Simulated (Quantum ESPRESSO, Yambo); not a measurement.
# FeS2 (Marcasite): G0W0 in Yambo against the screening cutoff

How does the gap of FeS2 (Marcasite) converge in the screening cutoff?

Main program and level: Yambo 5.3.0; PBE and many-body steps on it, plane waves.

### 1. Starting point

The structure is orthorhombic, space group Pnnm (No. 58). The conventional cell has a = 4.445 Å, b = 5.425 Å, c = 3.386 Å, α = 90.00°, β = 90.00°, γ = 90.00°. Fe has 6 S at 2.23 to 2.24 Å nearest. Nearest to S lie 3 Fe at 2.23 to 2.24 Å and 1 S at 2.29 Å. Farther neighbours and most contacts between anions are not listed.

Coordinates:

```cif
data_structure
_symmetry_space_group_name_H-M 'P 1'
_symmetry_Int_Tables_number 1
_cell_length_a 4.4446
_cell_length_b 5.4246
_cell_length_c 3.3864
_cell_angle_alpha 90.000
_cell_angle_beta 90.000
_cell_angle_gamma 90.000
_cell_volume 81.65
loop_
_atom_site_label
_atom_site_type_symbol
_atom_site_fract_x
_atom_site_fract_y
_atom_site_fract_z
_atom_site_occupancy
Fe1 Fe 0.00000 0.00000 0.00000 1
Fe2 Fe 0.50000 0.50000 0.50000 1
S3 S 0.20679 0.37484 0.00000 1
S4 S 0.79321 0.62516 0.00000 1
S5 S 0.70679 0.12516 0.50000 1
S6 S 0.29321 0.87484 0.50000 1
```

Geometry: measured (diffraction); atoms relaxed with PBE. The runs that relaxed it are not among those shown.

### 2. 2 Ha

This step: Yambo 5.3.0; G0W0 on PBE, plane waves, norm-conserving pseudopotentials.

Now the one-shot GW correction: screening in the RPA, then the self-energy of the levels asked for.

File gw7.in:

```
HF_and_locXC
gw0
dyson
ppa
em1d
rim_cut
RandQpts= 1000000
RandGvec= 1 RL
EXXRLvcs= 82 Ry
VXCRLvcs= 328 Ry
Chimod= "HARTREE"
% BndsRnXp
 1 | 114 |
%
NGsBlkXp= 4 Ry
% LongDrXp
 1 | 1 | 1 |
%
% GbndRnge
 1 | 114 |
%
DysSolver= "n"
ExtendOut
PPAPntXp= 27.21138 eV
% QPkrange
 8 | 8 | 27 | 30 |
 6 | 6 | 27 | 30 |
 1 | 1 | 27 | 30 |
%
```

Run with:

```console
> OMP_NUM_THREADS=2 mpirun -n 2 yambo -F gw7.in -J gw7 -C gw7 > gw7.log
```

Log:

```text
 Yambo, version 5.3.0

 [02] CORE Variables Setup
 =========================

  [... cell, symmetries and grids as in the set-up ...]

  [02.05] Energies & Occupations
  ==============================

  [X] === General ===
  [X] Electronic Temperature                        :  0.000000  0.000000 [eV K]
  [X] Bosonic    Temperature                        :  0.000000  0.000000 [eV K]
  [X] Finite Temperature mode                       : no
  [X] El. density                                   :  0.68588E+24 [cm-3]
  [X] Fermi Level                                   :  12.47180 [eV]

  [X] === Gaps and Widths ===
  [X] Conduction Band Min                           :  0.823245 [eV]
  [X] Valence Band Max                              :  0.000000 [eV]
  [X] Filled Bands                                  :  28
  [X] Empty Bands                                   :    29   368
  [X] Direct Gap                                    :  1.173163 [eV]
  [X] Direct Gap localized at k                     :   6
  [X] Indirect Gap                                  :  0.823245 [eV]
  [X] Indirect Gap between kpts                     :   8   6
  [X] Last valence band width                       :  0.892804 [eV]
  [X] 1st conduction band width                     :  0.975333 [eV]

 [03] Transferred momenta grid and indexing
 ==========================================

 IBZ Q-points                                      :  18
 BZ  Q-points                                      :   32

 K/Q-points units:
 rlu = crystal or reduced units; cc = cartesian coordinates; iku = interal k-units

 Q [ 1]         [rlu]:  0.000000  0.000000  0.000000
 Q [ 2]         [rlu]:  0.000000  0.000000  0.250000
 Q [ 3]         [rlu]:  0.000000  0.000000 -0.500000
 Q [ 4]         [rlu]:  0.000000 -0.500000  0.000000
 Q [ 5]         [rlu]:  0.000000 -0.500000  0.250000
 Q [ 6]         [rlu]:  0.000000 -0.500000 -0.500000
 Q [ 7]         [rlu]:  0.250000  0.000000  0.000000
 Q [ 8]         [rlu]:  0.250000  0.000000  0.250000
 Q [ 9]         [rlu]:  0.250000  0.000000 -0.500000
 Q [10]         [rlu]:  0.250000 -0.500000  0.000000
     [... 6 further rows ...]
 Q [17]         [rlu]: -0.500000 -0.500000  0.250000
 Q [18]         [rlu]: -0.500000 -0.500000 -0.500000

 [04] Coloumb potential Random Integration (RIM)
 ===============================================

  [04.01] RIM initialization
  ==========================

  * Diagonal components only detected *

  8 x (sBL volume)        :  0.112550 [a.u.]
  sBZ random points       :  1000000
  Points outside the sBZ  :   7992674
  RL volume               :  0.450199 [a.u.]
  Integrated volume       :  0.450611 [a.u.]

  [04.02] RIM integrals
  =====================

  Gamma point sphere radius             :  0.087579 [a.u.]
  Points outside the sphere             :   799977
  [Int_sBZ(q=0) 1/q^2]*(Vol_sBZ)^(-1/3) =:  7.519710
                                 should be <:  7.795600

  Summary of Coulomb integrals for non-metallic bands |Q|[au] RIM/Bare

  Q [1] 0.100000E-4 0.964610 * Q [7] 0.187020 0.872515
  Q [2] 0.245461 1.041070 * Q [4] 0.306467 1.163903
  Q [8] 0.308590 1.012540 * Q [10] 0.359024 1.081561
  Q [13] 0.374040 0.969935 * Q [5] 0.392649 1.085503
  Q [11] 0.434913 1.050814 * Q [14] 0.447389 0.993406
  Q [16] 0.483558 1.017768 * Q [3] 0.490922 1.016754
  Q [9] 0.525339 1.011772 * Q [17] 0.542291 1.015716
  Q [6] 0.578728 1.024605 * Q [12] 0.608197 1.019086
  Q [15] 0.617180 1.004442 * Q [18] 0.689081 1.010257

 [05] Dipoles
 ============

  [05.01] Setup: observables and procedures
  =========================================

  [WARNING] [x,Vnl] slows the Dipoles computation. To neglect it rename the ns.kb_pp file

 [06] Dynamic Dielectric Matrix (PPA)
 ====================================

 [WR./gw7//ndb.pp]---------------------------------------------------------------
  Brillouin Zone Q/K grids (IBZ/BZ)                :   18   32   18   32
  RL vectors                                       :   8565 [WF]
  Coulomb cutoff potential                         : none
  Electronic Temperature                           :  0.000000 [K]
  Bosonic    Temperature                           :  0.000000 [K]
  PPA    diel. fun.  energies                      : Perdew, Burke & Ernzerhof(X)+Perdew, Burke & Ernzerhof(C)
  wavefunctions                                    : Perdew, Burke & Ernzerhof(X)+Perdew, Burke & Ernzerhof(C)
  Global Gauge                                     : length
  X matrix size                                    :   79
  X band range                                     :    1  114
  X e/h energy range                               : -1.000000 -1.000000 [eV]
  X Time ordering                                  : R
  X Hxc Kernel                                     : HARTREE
  X Drude frequency                                :  0.000000  0.000000
  X poles                                          :  100.0000 [o/o]
  RL vectors in the sum                            :   8565
  [r,Vnl] included                                 : yes
  Field direction                                  :  0.577350E-5  0.577350E-5  0.577350E-5
  BZ energy Double Grid                            : no
  BZ energy DbGd points                            : 0
  BZ Q point size factor                           : -1.000000
  X Optical Averaged directions                    : none

 [07] Local Exchange-Correlation + Non-Local Fock
 ================================================

 [VXC] Plane waves :   55335
 [EXS] Plane waves :   6915

 QP @ state[ 1 ] K range:  1  1
 QP @ state[ 1 ] b range:  27  30
 QP @ state[ 2 ] K range:   6   6
 QP @ state[ 2 ] b range:  27  30
 QP @ state[ 3 ] K range:   8   8
 QP @ state[ 3 ] b range:  27  30

 [xc] Functional : Perdew, Burke & Ernzerhof(X)+Perdew, Burke & Ernzerhof(C)
 [xc] LIBXC used to calculate xc functional
  PP Number of Atomic Species                      :  2
  NLCC RL compoments                               :   55335
  PP Number of Atomic Species                      :  2
  NLCC RL compoments                               :   55335

 [xc] E_xc :  -35.06970 [Ha]
      E_xc :  -70.13940 [Ry]

  Local XC kind (lXC) : Perdew, Burke & Ernzerhof(X)+Perdew, Burke & Ernzerhof(C)
  Non-Local XC kind (nlXC) : Hartree-Fock

  Corrections @ K [1] :  [eV]
 <27|nlXC|27> = -30.40537 -0.99490E-17 <27|lXC|27> = -26.41995  0.18862E-15
 <28|nlXC|28> = -27.59654  0.31428E-17 <28|lXC|28> = -25.61536 -0.43483E-18
 <29|nlXC|29> = -9.826353 -0.39158E-17 <29|lXC|29> = -13.31024 -0.18882E-15
 <30|nlXC|30> = -22.31528 -0.41408E-17 <30|lXC|30> = -26.68000 -0.94250E-16

  Corrections @ K [6] :  [eV]
 <27|nlXC|27> = -32.48619  0.16300E-16 <27|lXC|27> = -27.06333  0.92565E-20
 <28|nlXC|28> = -32.48553  0.29126E-16 <28|lXC|28> = -27.06353 -0.47083E-16
[...]
Corrections @ K [8] :  [eV]
[...]
<28|nlXC|28> = -29.71515  0.76120E-17 <28|lXC|28> = -25.40043 -0.94366E-16
 <29|nlXC|29> = -17.79791 -0.22335E-17 <29|lXC|29> = -23.69270 -0.54884E-20
 <30|nlXC|30> = -18.05437  0.36566E-17 <30|lXC|30> = -23.05141 -0.94222E-16

 [08] Dyson equation: Newton solver
 ==================================

  [08.01] G0W0 (W PPA)
  ====================

  [  GW  ] Bands range     :    1  114
  [GW/PPA] G damping       :  0.100000 [eV]

  QP @ state[ 1 ] K range:  1  1
  QP @ state[ 1 ] b range:  27  30
  QP @ state[ 2 ] K range:   6   6
  QP @ state[ 2 ] b range:  27  30
  QP @ state[ 3 ] K range:   8   8
  QP @ state[ 3 ] b range:  27  30

   Sc/G bands                                       :    1  114
   Sc/G damping                                     :  0.100000 ev
   Sc bands terminator                              : no
   Sx RL components                                 :   6915

   QP @ state[ 1 ] K range                          :  1  1
   QP @ state[ 1 ] b range                          :  27  30
   QP @ state[ 2 ] K range                          :   6   6
   QP @ state[ 2 ] b range                          :  27  30
   QP @ state[ 3 ] K range                          :   8   8
   QP @ state[ 3 ] b range                          :  27  30
   GF energies kind                                 : Perdew, Burke & Ernzerhof(X)+Perdew, Burke & Ernzerhof(C)
   GF WF`s kind                                     : Perdew, Burke & Ernzerhof(X)+Perdew, Burke & Ernzerhof(C)
   Xs energies kind                                 : Perdew, Burke & Ernzerhof(X)+Perdew, Burke & Ernzerhof(C)
   Xs WF`s kind                                     : Perdew, Burke & Ernzerhof(X)+Perdew, Burke & Ernzerhof(C)

 [11] Game Over & Game summary
```

The job ended after 84 s (2 MPI ranks of Arm Neoverse V1, shared host; peak memory 1.6 GiB).

Numbers from this step:

| Property | Result |
| --- | --- |
| G0W0 gap on the points computed | 0.6559 eV |
| starting gap on the mesh | 0.8232 eV |
| k of the valence top | 0.25, 0, 0.25 |
| k of the conduction bottom | 0, 0, 0 |
| least direct G0W0 gap on the computed points | 0.8861 eV |
| Z at the valence top | 0.7292 |
| Z at the conduction bottom | 0.7931 |

The gap on the mesh goes from 0.82 eV to 0.66 eV, a correction of −0.17 eV.

### 3. 3 Ha

gw8.in, as its differences from gw7.in of step 2:

```diff
@@ -14,3 +14,3 @@
 %
-NGsBlkXp= 4 Ry
+NGsBlkXp= 6 Ry
 % LongDrXp
```

Run with:

```console
> OMP_NUM_THREADS=2 mpirun -n 2 yambo -F gw8.in -J gw8 -C gw8 > gw8.log
```

Log:

```text
 Yambo, version 5.3.0

 [02] CORE Variables Setup
 =========================

  [... cell, symmetries and grids as in the set-up ...]

  [02.05] Energies & Occupations
  ==============================

  [X] === General ===
  [X] Electronic Temperature                        :  0.000000  0.000000 [eV K]
  [X] Bosonic    Temperature                        :  0.000000  0.000000 [eV K]
  [X] Finite Temperature mode                       : no
  [X] El. density                                   :  0.68588E+24 [cm-3]
  [X] Fermi Level                                   :  12.47180 [eV]

  [X] === Gaps and Widths ===
  [X] Conduction Band Min                           :  0.823245 [eV]
  [X] Valence Band Max                              :  0.000000 [eV]
  [X] Filled Bands                                  :  28
  [X] Empty Bands                                   :    29   368
  [X] Direct Gap                                    :  1.173163 [eV]
  [X] Direct Gap localized at k                     :   6
  [X] Indirect Gap                                  :  0.823245 [eV]
  [X] Indirect Gap between kpts                     :   8   6
  [X] Last valence band width                       :  0.892804 [eV]
  [X] 1st conduction band width                     :  0.975333 [eV]

 [03] Transferred momenta grid and indexing
 ==========================================

 IBZ Q-points                                      :  18
 BZ  Q-points                                      :   32

 K/Q-points units:
 rlu = crystal or reduced units; cc = cartesian coordinates; iku = interal k-units

 Q [ 1]         [rlu]:  0.000000  0.000000  0.000000
 Q [ 2]         [rlu]:  0.000000  0.000000  0.250000
 Q [ 3]         [rlu]:  0.000000  0.000000 -0.500000
[...]
Local XC kind (lXC) : Perdew, Burke & Ernzerhof(X)+Perdew, Burke & Ernzerhof(C)
  Non-Local XC kind (nlXC) : Hartree-Fock

  Corrections @ K [1] :  [eV]
 <27|nlXC|27> = -30.40537 -0.99490E-17 <27|lXC|27> = -26.41995  0.18862E-15
 <28|nlXC|28> = -27.59654  0.31428E-17 <28|lXC|28> = -25.61536 -0.43483E-18
 <29|nlXC|29> = -9.826353 -0.39158E-17 <29|lXC|29> = -13.31024 -0.18882E-15
[...]
Corrections @ K [6] :  [eV]
[...]
Corrections @ K [8] :  [eV]
[...]
<29|nlXC|29> = -17.79791 -0.22335E-17 <29|lXC|29> = -23.69270 -0.54884E-20
 <30|nlXC|30> = -18.05437  0.36566E-17 <30|lXC|30> = -23.05141 -0.94222E-16

 [08] Dyson equation: Newton solver
 ==================================

  [08.01] G0W0 (W PPA)
  ====================

  [  GW  ] Bands range     :    1  114
  [GW/PPA] G damping       :  0.100000 [eV]

  QP @ state[ 1 ] K range:  1  1
  QP @ state[ 1 ] b range:  27  30
  QP @ state[ 2 ] K range:   6   6
  QP @ state[ 2 ] b range:  27  30
  QP @ state[ 3 ] K range:   8   8
  QP @ state[ 3 ] b range:  27  30

   Sc/G bands                                       :    1  114
   Sc/G damping                                     :  0.100000 ev
   Sc bands terminator                              : no
   Sx RL components                                 :   6915

   QP @ state[ 1 ] K range                          :  1  1
   QP @ state[ 1 ] b range                          :  27  30
   QP @ state[ 2 ] K range                          :   6   6
   QP @ state[ 2 ] b range                          :  27  30
   QP @ state[ 3 ] K range                          :   8   8
   QP @ state[ 3 ] b range                          :  27  30
   GF energies kind                                 : Perdew, Burke & Ernzerhof(X)+Perdew, Burke & Ernzerhof(C)
   GF WF`s kind                                     : Perdew, Burke & Ernzerhof(X)+Perdew, Burke & Ernzerhof(C)
   Xs energies kind                                 : Perdew, Burke & Ernzerhof(X)+Perdew, Burke & Ernzerhof(C)
   Xs WF`s kind                                     : Perdew, Burke & Ernzerhof(X)+Perdew, Burke & Ernzerhof(C)

 [11] Game Over & Game summary
```

Elapsed: 97 s, on 2 MPI ranks; peak memory 1.6 GiB; 6 min of CPU time.

Numbers from this step:

| Quantity | Value |
| --- | --- |
| G0W0 gap on the points computed | 0.5057 eV |
| starting gap on the mesh | 0.8232 eV |
| k of the valence top | 0.25, 0, 0.25 |
| k of the conduction bottom | 0, 0, 0 |
| least direct G0W0 gap on the computed points | 0.8105 eV |
| Z at the valence top | 0.7222 |
| Z at the conduction bottom | 0.7884 |

Against the run before, the gap moves by −0.150 eV.

(Part 1 of 2 ends here.)

[Paths, hosts, dates, memory and timing lines, banners, echoed tables and standing remarks are left out of the program output.]

[Logs are printed without paths, hosts, clocks, repeated set-up lines and the standing remarks that a program may print on its own settings, such as how far it seeks lower states.]

[Runs of the session that timed out or met a known fault of the program may be left out.]

[Hosts, paths, dates, database ids (printed as entryN), source tags and the programs' standing remarks are cut or masked in the printed files.]

[This study's Quantum ESPRESSO runs used version 7.5.]
